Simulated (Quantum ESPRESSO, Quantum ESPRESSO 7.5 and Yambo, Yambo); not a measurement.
# MgF2 (Sellaite): G0W0 on several meshes in Yambo

How does the mesh move the gap of MgF2 (Sellaite)?

Program: Quantum ESPRESSO 7.5 and Yambo 5.3.0. Level of theory: PBE and many-body steps on it, plane waves. Results are calculated unless marked as measured.

This is a report of a sequence of runs, with most program output left out.

### Step 1. The structure

Symmetry: P4_2/mnm, No. 136, tetragonal system. The conventional cell has a = 4.625 Å, b = 4.625 Å, c = 3.052 Å, α = 90.00°, β = 90.00°, γ = 90.00°. Mg has 6 F at 1.98 to 2.00 Å nearest. F has 3 Mg at 1.98 to 2.00 Å nearest. Farther neighbours and most contacts between anions are not listed.

The cell and positions come from the Crystallography Open Database and are kept as given unless a step says otherwise.

### Step 2. Empty states on the mesh, 4×4×4 mesh, 296 bands

This step: Quantum ESPRESSO 7.5; DFT, PBE, plane waves, norm-conserving pseudopotentials.

The sums over transitions need many empty states on a uniform mesh; this step solves for them.

File pw.in:

```
&control
  calculation = 'nscf'
  prefix = 'x'
  outdir = 'o'
  pseudo_dir = 'pseudo'
/
&system
  ibrav = 0
  nat = 6
  ntyp = 2
  ecutwfc = 76.0
  nbnd = 296
  force_symmorphic = .true.
/
&electrons
  conv_thr = 1e-9
  electron_maxstep = 80
  diago_full_acc = .true.
  diago_thr_init = 5e-6
/
ATOMIC_SPECIES
  Mg 24.305 Mg.upf
  F 18.998 F.upf
CELL_PARAMETERS angstrom
  4.6250000000 0.0000000000 0.0000000000
  0.0000000000 4.6250000000 0.0000000000
  0.0000000000 0.0000000000 3.0520000000
ATOMIC_POSITIONS crystal
  Mg 0.0000000000 0.0000000000 0.0000000000
  Mg 0.5000000000 0.5000000000 0.5000000000
  F 0.3030000000 0.3030000000 0.0000000000
  F 0.1970000000 0.8030000000 0.5000000000
  F 0.6970000000 0.6970000000 0.0000000000
  F 0.8030000000 0.1970000000 0.5000000000
K_POINTS automatic
  4 4 4 0 0 0
```

The run is started by

```bash
$ OMP_NUM_THREADS=1 mpirun -n 4 pw.x -nk 4 -in pw.in > pw.out
```

Wall time 1.7 min (4 MPI ranks of Arm Neoverse V1, shared host); peak memory 0.72 GiB; 6.7 min of CPU time.

This step gave:

- gap: 7.151 eV
- k of the valence top: 0, 0, 0
- k of the conduction bottom: 0, 0, 0
- least direct gap: 7.151 eV
- k points computed: 21
- lowest point of the top converged band, above the valence top: 143.5006 eV

On this mesh the gap is 7.151 eV.

The density comes from a self-consistent run that is not shown.

### Step 3. Conversion and set-up

This step: Yambo 5.3.0; conversion and set-up on PBE, plane waves, norm-conserving pseudopotentials.

The states are converted to the many-body program's format and the q mesh is built.

The run is started by

```bash
$ (cd o/x.save; p2y > p2y.log; mv SAVE ../..); yambo > setup.log
```

### Step 4. 4×4×4

G0W0 replaces the xc potential by the self-energy, built once from these orbitals. Only a window of levels is corrected, while the sums run over the empty bands that the input names.

This step: G0W0 on PBE, plane waves, norm-conserving pseudopotentials.

File gw2.in:

```
HF_and_locXC
gw0
dyson
ppa
em1d
rim_cut
RandQpts= 1000000
RandGvec= 1 RL
EXXRLvcs= 76 Ry
VXCRLvcs= 304 Ry
Chimod= "HARTREE"
% BndsRnXp
 1 | 135 |
%
NGsBlkXp= 10 Ry
% LongDrXp
 1 | 1 | 1 |
%
% GbndRnge
 1 | 135 |
%
DysSolver= "n"
ExtendOut
PPAPntXp= 27.21138 eV
% QPkrange
 1 | 1 | 23 | 26 |
%
```

The run is started by

```bash
$ OMP_NUM_THREADS=1 mpirun -n 4 yambo -F gw2.in -J gw2 -C gw2 > gw2.log
```

This step gave:

```
G0W0 gap on the points computed              : 11.12 eV
starting gap on the mesh                     : 7.151 eV
k of the valence top                         : 0, 0, 0
k of the conduction bottom                   : 0, 0, 0
least direct G0W0 gap on the computed points : 11.12 eV
Z at the valence top                         : 0.8329
Z at the conduction bottom                   : 0.8987
```

The gap on the mesh goes from 7.15 eV to 11.12 eV, a correction of +3.97 eV.

### Step 5. Empty states on the mesh, 2×2×4 mesh, 135 bands

This step: Quantum ESPRESSO 7.5; DFT, PBE, plane waves, norm-conserving pseudopotentials.

Edit pw.in of step 2 so:

```diff
@@ -11,3 +11,3 @@
   ecutwfc = 76.0
-  nbnd = 296
+  nbnd = 135
   force_symmorphic = .true.
@@ -35,2 +35,2 @@
 K_POINTS automatic
-  4 4 4 0 0 0
+  2 2 4 0 0 0
```

The run is started by

```bash
$ OMP_NUM_THREADS=1 mpirun -n 4 pw.x -nk 4 -in pw.in > pw.out
```

The job ended after 17 s (4 MPI ranks; peak memory 0.43 GiB; 66 s of CPU time).

Numbers from this step:

```yaml
gap: 7.151 eV
k_of_the_valence_top: 0, 0, 0
k_of_the_conduction_bottom: 0, 0, 0
least_direct_gap: 7.151 eV
k_points_computed: 9
lowest_point_of_the_top_converged_band_above_the_valence_top: 77.7369 eV
```

On this mesh the gap is 7.151 eV.

### Step 6. Conversion and set-up

This step: Yambo 5.3.0; conversion and set-up on PBE, plane waves, norm-conserving pseudopotentials.

The run is started by

```bash
$ (cd o/x.save; p2y > p2y.log; mv SAVE ../..); yambo > setup.log
```

### Step 7. 2×2×4

This step: G0W0 on PBE, plane waves, norm-conserving pseudopotentials.

File gw11.in:

```
HF_and_locXC
gw0
dyson
ppa
em1d
rim_cut
RandQpts= 1000000
RandGvec= 1 RL
EXXRLvcs= 76 Ry
VXCRLvcs= 304 Ry
Chimod= "HARTREE"
% BndsRnXp
 1 | 135 |
%
NGsBlkXp= 10 Ry
% LongDrXp
 1 | 1 | 1 |
%
% GbndRnge
 1 | 135 |
%
DysSolver= "n"
ExtendOut
PPAPntXp= 27.21138 eV
% QPkrange
 1 | 1 | 23 | 26 |
%
```

The run is started by

```bash
$ OMP_NUM_THREADS=1 mpirun -n 4 yambo -F gw11.in -J gw11 -C gw11 > gw11.log
```

Numbers from this step:

| Quantity | Value |
| --- | --- |
| G0W0 gap on the points computed | 11.03 eV |
| starting gap on the mesh | 7.151 eV |
| k of the valence top | 0, 0, 0 |
| k of the conduction bottom | 0, 0, 0 |
| least direct G0W0 gap on the computed points | 11.03 eV |
| Z at the valence top | 0.8340 |
| Z at the conduction bottom | 0.8999 |

Against G0W0 in Yambo (4×4×4 mesh, 135 bands, screening to 136.1 eV, Godby-Needs plasmon pole), the gap moves by −0.084 eV.

### Step 8. Empty states on the mesh, 4×4×6 mesh, 135 bands

This step: Quantum ESPRESSO 7.5; DFT, PBE, plane waves, norm-conserving pseudopotentials.

Edit pw.in of step 5 so:

```diff
@@ -35,2 +35,2 @@
 K_POINTS automatic
-  2 2 4 0 0 0
+  4 4 6 0 0 0
```

The run is started by

```bash
$ OMP_NUM_THREADS=1 mpirun -n 4 pw.x -nk 4 -in pw.in > pw.out
```

Elapsed: 35 s, on 4 MPI ranks; peak memory 0.44 GiB.

This step gave:

- gap: 7.151 eV
- k of the valence top: 0, 0, 0
- k of the conduction bottom: 0, 0, 0
- least direct gap: 7.151 eV
- k points computed: 28
- lowest point of the top converged band, above the valence top: 77.7369 eV

On this mesh the gap is 7.151 eV.

### Step 9. Conversion and set-up

This step: Yambo 5.3.0; conversion and set-up on PBE, plane waves, norm-conserving pseudopotentials.

The run is started by

```bash
$ (cd o/x.save; p2y > p2y.log; mv SAVE ../..); yambo > setup.log
```

### Step 10. 4×4×6

This step: G0W0 on PBE, plane waves, norm-conserving pseudopotentials.

File gw12.in:

```
HF_and_locXC
gw0
dyson
ppa
em1d
rim_cut
RandQpts= 1000000
RandGvec= 1 RL
EXXRLvcs= 76 Ry
VXCRLvcs= 304 Ry
Chimod= "HARTREE"
% BndsRnXp
 1 | 135 |
%
NGsBlkXp= 10 Ry
% LongDrXp
 1 | 1 | 1 |
%
% GbndRnge
 1 | 135 |
%
DysSolver= "n"
ExtendOut
PPAPntXp= 27.21138 eV
% QPkrange
 1 | 1 | 23 | 26 |
%
```

The run is started by

```bash
$ OMP_NUM_THREADS=1 mpirun -n 4 yambo -F gw12.in -J gw12 -C gw12 > gw12.log
```

Numbers from this step:

- G0W0 gap on the points computed: 11.12 eV
- starting gap on the mesh: 7.151 eV
- k of the valence top: 0, 0, 0
- k of the conduction bottom: 0, 0, 0
- least direct G0W0 gap on the computed points: 11.12 eV

Against G0W0 in Yambo (4×4×4 mesh, 135 bands, screening to 136.1 eV, Godby-Needs plasmon pole), the gap moves by +0.0001 eV.

### Step 11. Side by side

| run | mesh | bands | screening cutoff (eV) | DFT gap (eV) | gap on the mesh (eV) | direct (eV) |
| --- | --- | --- | --- | --- | --- | --- |
| 4×4×4 | 4×4×4 | 135 | 136.1 | 7.151 | 11.117 | 11.117 |
| 2×2×4 | 2×2×4 | 135 | 136.1 | 7.151 | 11.033 | 11.033 |
| 4×4×6 | 4×4×6 | 135 | 136.1 | 7.151 | 11.117 | 11.117 |

### Step 12. Summary of results

| Property | Result |
| --- | --- |
| 4×4×4 | 11.117 eV |
| 2×2×4 | 11.033 eV |
| 4×4×6 | 11.117 eV |
| known limits | not at the basis limit; coarse k mesh |

What this shows: 2×2×4: −0.084 eV against 4×4×4. 4×4×6: no change against 4×4×4. Bands and cutoff are finite, so the gap is not at the basis limit. The miss can reach some tenths of an eV and take either sign; the mesh is an error of its own. In the G0W0 runs levels were corrected at 1 k point alone, so a gap called «on the mesh» is the least over those, and an edge elsewhere would be missed. The 4×4×4 mesh is coarse for this cell, which bears on the long-range parts of exchange and screening.

[Paths, hosts, dates, memory and timing lines, banners, echoed tables and standing remarks are left out of the program output.]

[Logs are printed without paths, hosts, clocks, repeated set-up lines and the standing remarks that a program may print on its own settings, such as how far it seeks lower states.]

[Runs of the session that timed out or met a known fault of the program may be left out.]

[Hosts, paths, dates, database ids (printed as entryN), source tags and the programs' standing remarks are cut or masked in the printed files.]
